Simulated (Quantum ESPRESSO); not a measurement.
# KTaO3 (Pm-3m): potentials for phonons, part 2 of 3

Wanted: the same phonon run on KTaO3 (Pm-3m) at several levels.

Quantum ESPRESSO 7.5; DFT LDA, scalar-relativistic, plane waves, PseudoDojo norm-conserving pseudopotentials.

So far. Step 2 (A probe with smearing): A gap of 2.1 eV opens on this mesh, so the crystal is taken as an insulator; the start stands at -7.6 GPa. Step 4 (Ground state): The cell stands at -0.029 GPa, close enough for phonons.

## (5) Linear response at Γ

At q = 0 one unit cell holds all displacements; symmetry groups them into irreducible representations that are solved one by one. The response to a field gives ε∞ and the Born charges, which polar modes need.

Input file ph.in:

```
phonons
 &inputph
    prefix='x',
    outdir='./tmp',
    fildyn='g.dyn',
    tr2_ph=1.0d-18,
    epsil=.true.,
 /
0.000000000000 0.000000000000 0.000000000000
```

Command:

```
$ OMP_NUM_THREADS=1 mpirun -n 4 ph.x -nk 4 -in ph.in > ph.out
```

The program printed:

```text
[banners, grids, parts of the stress and lines that vanish by symmetry left out]
[banner, memory and clock lines left out]
Program PHONON v.7.5

     ./tmp/x.save/

     IMPORTANT: XC functional enforced from input :
     Exchange-correlation= PW
                           (   1   4   0   0   0   0   0)
     Any further DFT definition will be discarded
     Please, verify this is what you really want

     G-vector sticks info

     Reading collected, re-writing distributed wavefunctions in ./tmp/

     Number and degeneracy of irreps per q-point
       N         xq(1)         xq(2)         xq(3)   N irreps
       1   0.000000000   0.000000000   0.000000000       5
        3   3   3   3   3

     Calculation of q =    0.0000000   0.0000000   0.0000000

     phonons

     bravais-lattice index     =            1
     lattice parameter (alat)  =       7.4428  a.u.
     unit-cell volume          =     412.2983 (a.u.)^3
     number of atoms/cell      =            5
     number of atomic types    =            3
     kinetic-energy cut-off    =      84.0000  Ry
     charge density cut-off    =     336.0000  Ry
     convergence threshold     =      1.0E-18
     beta                      =       0.7000
     number of iterations used =            4
     Exchange-correlation= PW
                           (   1   4   0   0   0   0   0)

     celldm(1)=    7.44281  celldm(2)=    0.00000  celldm(3)=    0.00000
     celldm(4)=    0.00000  celldm(5)=    0.00000  celldm(6)=    0.00000

     crystal axes: (cart. coord. in units of alat)
               a(1) = (  1.0000  0.0000  0.0000 )
               a(2) = (  0.0000  1.0000  0.0000 )
               a(3) = (  0.0000  0.0000  1.0000 )

     reciprocal axes: (cart. coord. in units 2 pi/alat)
               b(1) = (  1.0000  0.0000  0.0000 )
               b(2) = (  0.0000  1.0000  0.0000 )
               b(3) = (  0.0000  0.0000  1.0000 )

     Atoms inside the unit cell:

     Cartesian axes

     site n.  atom      mass           positions (alat units)
        1  K      39.0983   tau(    1) = (    0.50000    0.50000    0.50000  )
        2  Ta    180.9479   tau(    2) = (    0.00000    0.00000    0.00000  )
        3  O      15.9990   tau(    3) = (    0.50000    0.00000    0.00000  )
        4  O      15.9990   tau(    4) = (    0.00000    0.50000    0.00000  )
        5  O      15.9990   tau(    5) = (    0.00000    0.00000    0.50000  )

     Computing dynamical matrix for
                    q = (   0.0000000   0.0000000   0.0000000 )

     49 Sym.Ops. (with q -> -q+G )

     G cutoff =  471.4698  (  42931 G-vectors)     FFT grid: ( 45, 45, 45)
     number of k points=    20
                       cart. coord. in units 2pi/alat
        k(    1) = (   0.0000000   0.0000000   0.0000000), wk =   0.0092593
        k(    2) = (   0.0000000   0.0000000   0.1666667), wk =   0.0555556
        k(    3) = (   0.0000000   0.0000000   0.3333333), wk =   0.0555556
        [... further k-points left out ...]

     PseudoPot. # 1 for K  read from file:
     ./pseudo/K.upf
     Pseudo is Norm-conserving + core correction, Zval =  9.0

     PseudoPot. # 2 for Ta read from file:
     ./pseudo/Ta.upf
     Pseudo is Norm-conserving + core correction, Zval = 13.0

     PseudoPot. # 3 for O  read from file:
     ./pseudo/O.upf
     Pseudo is Norm-conserving + core correction, Zval =  6.0

     Mode symmetry, O_h (m-3m)  point group:

     Electric field:
     Dielectric constant
     Born effective charges as d Force / d E

     Atomic displacements:
     There are    5 irreducible representations

     Representation     1      3 modes -  To be done

     Representation     2      3 modes -  To be done

     Representation     3      3 modes -  To be done

     Representation     4      3 modes -  To be done

     Representation     5      3 modes -  To be done

     Alpha used in Ewald sum =   2.8000

     Electric Fields Calculation

      iter #   1   av.it.:   8.0
      thresh= 1.000E-02 alpha_mix =  0.700 |ddv_scf|^2 =  2.330E-08

      [... iterations left out ...]
      iter #   9   av.it.:  15.1
      thresh= 2.921E-10 alpha_mix =  0.700 |ddv_scf|^2 =  2.011E-19

     End of electric fields calculation

          Dielectric constant in cartesian axis

          (       5.438390706       0.000000000       0.000000000 )
          (       0.000000000       5.438390706       0.000000000 )
          (       0.000000000       0.000000000       5.438390706 )

          Effective charges (d Force / dE) in cartesian axis without acoustic sum rule applied (asr)

           atom    1  K     Mean Z*:        1.15459
      Ex  (        1.15459        0.00000        0.00000 )
      Ey  (        0.00000        1.15459        0.00000 )
      Ez  (        0.00000        0.00000        1.15459 )
           atom    2  Ta    Mean Z*:        8.72003
      Ex  (        8.72003        0.00000        0.00000 )
      Ey  (        0.00000        8.72003        0.00000 )
      Ez  (        0.00000        0.00000        8.72003 )
           atom    3  O     Mean Z*:       -3.30103
      Ex  (       -6.49530        0.00000        0.00000 )
      Ey  (        0.00000       -1.70390        0.00000 )
      Ez  (        0.00000        0.00000       -1.70390 )
           atom    4  O     Mean Z*:       -3.30103
      Ex  (       -1.70390        0.00000        0.00000 )
      Ey  (        0.00000       -6.49530        0.00000 )
      Ez  (        0.00000        0.00000       -1.70390 )
           atom    5  O     Mean Z*:       -3.30103
      Ex  (       -1.70390        0.00000        0.00000 )
      Ey  (        0.00000       -1.70390        0.00000 )
      Ez  (        0.00000        0.00000       -6.49530 )

          Effective charges Sum: Mean:       -0.02847
             -0.02847        0.00000        0.00000
              0.00000       -0.02847        0.00000
              0.00000        0.00000       -0.02847

          Effective charges (d Force / dE) in cartesian axis with asr applied:
           atom    1  K     Mean Z*:        1.16029
      E*x (        1.16029        0.00000        0.00000 )
      E*y (        0.00000        1.16029        0.00000 )
      E*z (        0.00000        0.00000        1.16029 )
           atom    2  Ta    Mean Z*:        8.72572
      E*x (        8.72572        0.00000        0.00000 )
      E*y (        0.00000        8.72572        0.00000 )
      E*z (        0.00000        0.00000        8.72572 )
           atom    3  O     Mean Z*:       -3.29534
      E*x (       -6.48960        0.00000        0.00000 )
      E*y (        0.00000       -1.69820        0.00000 )
      E*z (        0.00000        0.00000       -1.69820 )
           atom    4  O     Mean Z*:       -3.29534
      E*x (       -1.69820        0.00000        0.00000 )
      E*y (        0.00000       -6.48960        0.00000 )
      E*z (        0.00000        0.00000       -1.69820 )
           atom    5  O     Mean Z*:       -3.29534
      E*x (       -1.69820        0.00000        0.00000 )
      E*y (        0.00000       -1.69820        0.00000 )
      E*z (        0.00000        0.00000       -6.48960 )

     Representation #   1 modes #   1   2   3

     Self-consistent Calculation

      iter #   1   av.it.:   8.1
      thresh= 1.000E-02 alpha_mix =  0.700 |ddv_scf|^2 =  5.802E-07

      [... iterations left out ...]
      iter #   9   av.it.:  15.6
      thresh= 1.412E-10 alpha_mix =  0.700 |ddv_scf|^2 =  9.268E-20

     End of self-consistent calculation

     Convergence has been achieved

     Representation #   2 modes #   4   5   6

     Self-consistent Calculation

      iter #   1   av.it.:   8.7
      thresh= 1.000E-02 alpha_mix =  0.700 |ddv_scf|^2 =  1.369E-06

      [... iterations left out ...]
      iter #   9   av.it.:  15.2
      thresh= 2.478E-10 alpha_mix =  0.700 |ddv_scf|^2 =  1.971E-19

     End of self-consistent calculation

     Convergence has been achieved

     Representation #   3 modes #   7   8   9

     Self-consistent Calculation

      iter #   1   av.it.:   7.1
      thresh= 1.000E-02 alpha_mix =  0.700 |ddv_scf|^2 =  6.395E-07

      [... iterations left out ...]
      iter #   8   av.it.:  15.3
      thresh= 6.457E-10 alpha_mix =  0.700 |ddv_scf|^2 =  2.430E-19

     End of self-consistent calculation

     Convergence has been achieved

     Representation #   4 modes #  10  11  12

     Self-consistent Calculation

      iter #   1   av.it.:   8.0
      thresh= 1.000E-02 alpha_mix =  0.700 |ddv_scf|^2 =  7.374E-07

      [... iterations left out ...]
      iter #   9   av.it.:  15.4
      thresh= 1.807E-10 alpha_mix =  0.700 |ddv_scf|^2 =  1.557E-19

     End of self-consistent calculation

     Convergence has been achieved

     Representation #   5 modes #  13  14  15

     Self-consistent Calculation

      iter #   1   av.it.:   8.1
      thresh= 1.000E-02 alpha_mix =  0.700 |ddv_scf|^2 =  2.331E-07

      [... iterations left out ...]
      iter #   7   av.it.:  16.2
      thresh= 2.437E-10 alpha_mix =  0.700 |ddv_scf|^2 =  3.908E-20

     End of self-consistent calculation

     Convergence has been achieved

     Number of q in the star =    1
     List of q in the star:
          1   0.000000000   0.000000000   0.000000000

          Dielectric constant in cartesian axis

          (       5.438390706       0.000000000       0.000000000 )
          (       0.000000000       5.438390706       0.000000000 )
          (       0.000000000       0.000000000       5.438390706 )

          Effective charges (d Force / dE) in cartesian axis without acoustic sum rule applied (asr)

           atom    1  K     Mean Z*:        1.15459
      Ex  (        1.15459        0.00000        0.00000 )
      Ey  (        0.00000        1.15459        0.00000 )
      Ez  (        0.00000        0.00000        1.15459 )
           atom    2  Ta    Mean Z*:        8.72003
      Ex  (        8.72003        0.00000        0.00000 )
      Ey  (        0.00000        8.72003        0.00000 )
      Ez  (        0.00000        0.00000        8.72003 )
           atom    3  O     Mean Z*:       -3.30103
      Ex  (       -6.49530        0.00000        0.00000 )
      Ey  (        0.00000       -1.70390        0.00000 )
      Ez  (        0.00000        0.00000       -1.70390 )
           atom    4  O     Mean Z*:       -3.30103
      Ex  (       -1.70390        0.00000        0.00000 )
      Ey  (        0.00000       -6.49530        0.00000 )
      Ez  (        0.00000        0.00000       -1.70390 )
           atom    5  O     Mean Z*:       -3.30103
      Ex  (       -1.70390        0.00000        0.00000 )
      Ey  (        0.00000       -1.70390        0.00000 )
      Ez  (        0.00000        0.00000       -6.49530 )

          Effective charges Sum: Mean:       -0.02847
             -0.02847        0.00000        0.00000
              0.00000       -0.02847        0.00000
              0.00000        0.00000       -0.02847

          Effective charges (d Force / dE) in cartesian axis with asr applied:
           atom    1  K     Mean Z*:        1.16029
      E*x (        1.16029        0.00000        0.00000 )
      E*y (        0.00000        1.16029        0.00000 )
      E*z (        0.00000        0.00000        1.16029 )
           atom    2  Ta    Mean Z*:        8.72572
      E*x (        8.72572        0.00000        0.00000 )
      E*y (        0.00000        8.72572        0.00000 )
      E*z (        0.00000        0.00000        8.72572 )
           atom    3  O     Mean Z*:       -3.29534
      E*x (       -6.48960        0.00000        0.00000 )
      E*y (        0.00000       -1.69820        0.00000 )
      E*z (        0.00000        0.00000       -1.69820 )
           atom    4  O     Mean Z*:       -3.29534
      E*x (       -1.69820        0.00000        0.00000 )
      E*y (        0.00000       -6.48960        0.00000 )
      E*z (        0.00000        0.00000       -1.69820 )
           atom    5  O     Mean Z*:       -3.29534
      E*x (       -1.69820        0.00000        0.00000 )
      E*y (        0.00000       -1.69820        0.00000 )
      E*z (        0.00000        0.00000       -6.48960 )

     Diagonalizing the dynamical matrix

     q = (    0.000000000   0.000000000   0.000000000 )

 **************************************************************************
     freq (    1) =      -0.042228 [THz] =      -1.408562 [cm-1]
     freq (    2) =      -0.042228 [THz] =      -1.408562 [cm-1]
     freq (    3) =      -0.042228 [THz] =      -1.408562 [cm-1]
     freq (    4) =       2.742371 [THz] =      91.475640 [cm-1]
     freq (    5) =       2.742371 [THz] =      91.475640 [cm-1]
     freq (    6) =       2.742371 [THz] =      91.475640 [cm-1]
     freq (    7) =       5.527542 [THz] =     184.378958 [cm-1]
     freq (    8) =       5.527542 [THz] =     184.378958 [cm-1]
     freq (    9) =       5.527542 [THz] =     184.378958 [cm-1]
     freq (   10) =       7.460313 [THz] =     248.849239 [cm-1]
     freq (   11) =       7.460313 [THz] =     248.849239 [cm-1]
     freq (   12) =       7.460313 [THz] =     248.849239 [cm-1]
     freq (   13) =      16.652785 [THz] =     555.477131 [cm-1]
     freq (   14) =      16.652785 [THz] =     555.477131 [cm-1]
     freq (   15) =      16.652785 [THz] =     555.477131 [cm-1]
 **************************************************************************

     Mode symmetry, O_h (m-3m)  point group:

     freq (   1-   3) =         -1.4  [cm-1]   --> T_1u G_15  G_4- I
     freq (   4-   6) =         91.5  [cm-1]   --> T_1u G_15  G_4- I
     freq (   7-   9) =        184.4  [cm-1]   --> T_1u G_15  G_4- I
     freq (  10-  12) =        248.8  [cm-1]   --> T_2u G_25  G_5-
     freq (  13-  15) =        555.5  [cm-1]   --> T_1u G_15  G_4- I
```

It took 11 min on 4 MPI ranks of Arm Neoverse V1, shared host; 45 min of CPU time.

Numbers from this step:

| Property | Result |
| --- | --- |
| miss of the charge sum rule | 0.02848 e |
| largest acoustic frequency at the zone centre before the sum rule | -1.41 cm⁻¹ |
| highest optical zone-centre mode (no LO-TO term) | 555.5 cm⁻¹ |
| lowest optical zone-centre mode | 91.48 cm⁻¹ |
| mean high-frequency dielectric constant | 5.438 |
| largest Born charge in size (third of the trace) | 8.72 e |

Born charge (rows field, columns displacement), before the sum rule (e), principal values of the symmetric part by kind of site:

```
atom  atoms with these values    low  middle   high   mean
  K1                        1   1.15    1.15   1.15   1.15
 Ta2                        1   8.72    8.72   8.72   8.72
  O3                        3  -6.50   -1.70  -1.70  -3.30
```

In full for K1:

```
1.15 0.00 0.00
0.00 1.15 0.00
0.00 0.00 1.15
```

High-frequency dielectric tensor:

```
5.44 0.00 0.00
0.00 5.44 0.00
0.00 0.00 5.44
```

The acoustic modes at Γ come out as far as 1.4 cm⁻¹ from zero, where they should vanish, a small numerical error; the Born charges miss their sum rule by 0.028 e, which is fair.

## (6) Zone-centre analysis

A rigid shift of the crystal must cost nothing, but grids and finite bases break this; the acoustic sum rule is imposed before the matrix is diagonalised again. With Born charges the intensities follow, and the static dielectric tensor.

Input file dynmat.in:

```
 &input
    fildyn='g.dyn',
    asr='simple',
    fileig='dynmat.eig',
    lperm=.true.,
 /
```

Command:

```
$ dynmat.x -in dynmat.in > dynmat.out
```

The program printed:

```text
[banner, memory and clock lines left out]
Program DYNMAT v.7.5

     Reading Dynamical Matrix from file g.dyn
     ...Force constants read
     ...epsilon and Z* read
     A direction for q was not specified:TO-LO splitting will be absent

     Polarizability (A^3 units)
     multiply by 0.403313 for Clausius-Mossotti correction
        21.578966    0.000000    0.000000
         0.000000   21.578966    0.000000
         0.000000    0.000000   21.578966

     IR activities are in (D/A)^2/amu units

# mode   [cm-1]    [THz]      IR
    1     -0.00   -0.0000    0.0000
    2     -0.00   -0.0000    0.0000
    3      0.00    0.0000    0.0000
    4     91.54    2.7443   45.7517
    5     91.54    2.7443   45.7517
    6     91.54    2.7443   45.7517
    7    184.39    5.5279    5.4716
    8    184.39    5.5279    5.4716
    9    184.39    5.5279    5.4716
   10    248.93    7.4627    0.0000
   11    248.93    7.4627    0.0000
   12    248.93    7.4627    0.0000
   13    555.45   16.6520   28.3274
   14    555.45   16.6520   28.3274
   15    555.45   16.6520   28.3274

Electronic dielectric permittivity tensor (relative, adimensional)
         5.438391    0.000000    0.000000
         0.000000    5.438391    0.000000
         0.000000    0.000000    5.438391

 ... with zone-center polar mode contributions
       204.866831    0.000000    0.000000
         0.000000  204.866831    0.000000
         0.000000    0.000000  204.866831

[end of the log left out, with the tail of the file of modes that dynmat.x writes under the same name]
```

It took 0.47 s on 1 thread.

This step gave:

```
lowest optical zone-centre mode : 91.54 cm⁻¹
mean static dielectric constant : 204.9
```

Unit eigenvectors of the mass-weighted matrix after the sum rule; no LO-TO term. Modes at Γ, with each element's share of the kinetic energy:

```
mode  frequency (cm⁻¹)  symmetry  K %  Ta %  O %
   1               0.0  acoustic   15    68   18
   2               0.0  acoustic   15    68   18
   3               0.0  acoustic   15    68   18
   4              91.5       T1u    4    27   70
   5              91.5       T1u    4    27   70
   6              91.5       T1u    4    27   70
   7             184.4       T1u   82     6   13
   8             184.4       T1u   82     6   13
   9             184.4       T1u   82     6   13
  10             248.9       T2u    0     0  100
  11             248.9       T2u    0     0  100
  12             248.9       T2u    0     0  100
  13             555.4       T1u    0     0  100
  14             555.4       T1u    0     0  100
  15             555.4       T1u    0     0  100
```

Displacements in mode 5 (91.5 cm⁻¹), the largest set to 1:
```
K1   0.01  0.05 -0.24
Ta2 -0.01 -0.07  0.30
O3   0.03  0.22 -1.00
O4   0.04  0.18 -1.00
O5   0.04  0.22 -0.81
```

Displacements in mode 9 (184.4 cm⁻¹), the largest set to 1:
```
K1  -0.15  0.03  1.00
Ta2  0.02  0.00 -0.12
O3   0.05 -0.01 -0.38
O4   0.06 -0.01 -0.38
O5   0.06 -0.01 -0.31
```

Degenerate modes summed, no LO-TO term. Infrared lines, with heights relative to the strongest:

```
position (cm⁻¹)  lines merged  label  IR intensity, relative
             92             3    T1u                     100
            184             3    T1u                      12
            249             3    T2u                     0.0
            555             3    T1u                      62
```

Static dielectric tensor (ions relaxed, fixed cell):

```
204.9   0.0   0.0
  0.0 204.9   0.0
  0.0   0.0 204.9
```

The rule moves no optical mode by more than 0.1 cm⁻¹.

## (7) The LO-TO splitting (1 0 0)

A longitudinal polar mode sets up a macroscopic field that stiffens it; the term hangs on the direction from which q goes to zero.

Input file dynmat.in:

```
 &input
    fildyn='g.dyn',
    asr='simple',
    fileig='dynmat.eig',
    q(1)=1.0,
    q(2)=0.0,
    q(3)=0.0,
 /
```

Command:

```
$ dynmat.x -in dynmat.in > dynmat.out
```

The program printed:

```text
[banner, memory and clock lines left out]
Program DYNMAT v.7.5

     Reading Dynamical Matrix from file g.dyn
     ...Force constants read
     ...epsilon and Z* read

     Polarizability (A^3 units)
     multiply by 0.403313 for Clausius-Mossotti correction
        21.578966    0.000000    0.000000
         0.000000   21.578966    0.000000
         0.000000    0.000000   21.578966

     IR activities are in (D/A)^2/amu units

# mode   [cm-1]    [THz]      IR
    1     -0.00   -0.0000    0.0000
    2      0.00    0.0000    0.0000
    3      0.00    0.0000    0.0000
    4     91.54    2.7443   45.7517
    5     91.54    2.7443   45.7517
    6    175.82    5.2710    0.0365
    7    184.39    5.5279    5.4716
    8    184.39    5.5279    5.4716
    9    248.93    7.4627    0.0000
   10    248.93    7.4627    0.0000
   11    248.93    7.4627    0.0000
   12    399.54   11.9779    6.6964
   13    555.45   16.6520   28.3274
   14    555.45   16.6520   28.3274
   15    819.14   24.5573   72.8178

[end of the log left out, with the tail of the file of modes that dynmat.x writes under the same name]
```

Run time: 0.46 s. Hardware: 1 thread.

Read from the output:

```
highest mode moved by the LO-TO term : 819.1 cm⁻¹
```

Zone-centre frequencies as printed; negative means imaginary. Modes:

```
mode  frequency (cm⁻¹)
   1                 0
   2                 0
   3                 0
   4             91.54
   5             91.54
   6             175.8
   7             184.4
   8             184.4
   9             248.9
  10             248.9
  11             248.9
  12             399.5
  13             555.5
  14             555.5
  15             819.1
```

The field moves 3 modes; the highest of them now lies at 819 cm⁻¹, where the highest that moved away lay at 556.

(Continued in part 3 of 3.)

[Host names and launcher messages were left out of these logs when they were recorded.]

[Logs are printed without paths, hosts, clocks, repeated set-up lines and the standing remarks that a program may print on its own settings, such as how far it seeks lower states.]

[Hosts, paths, dates, database ids (printed as entryN), source tags and the programs' standing remarks are cut or masked in the printed files.]
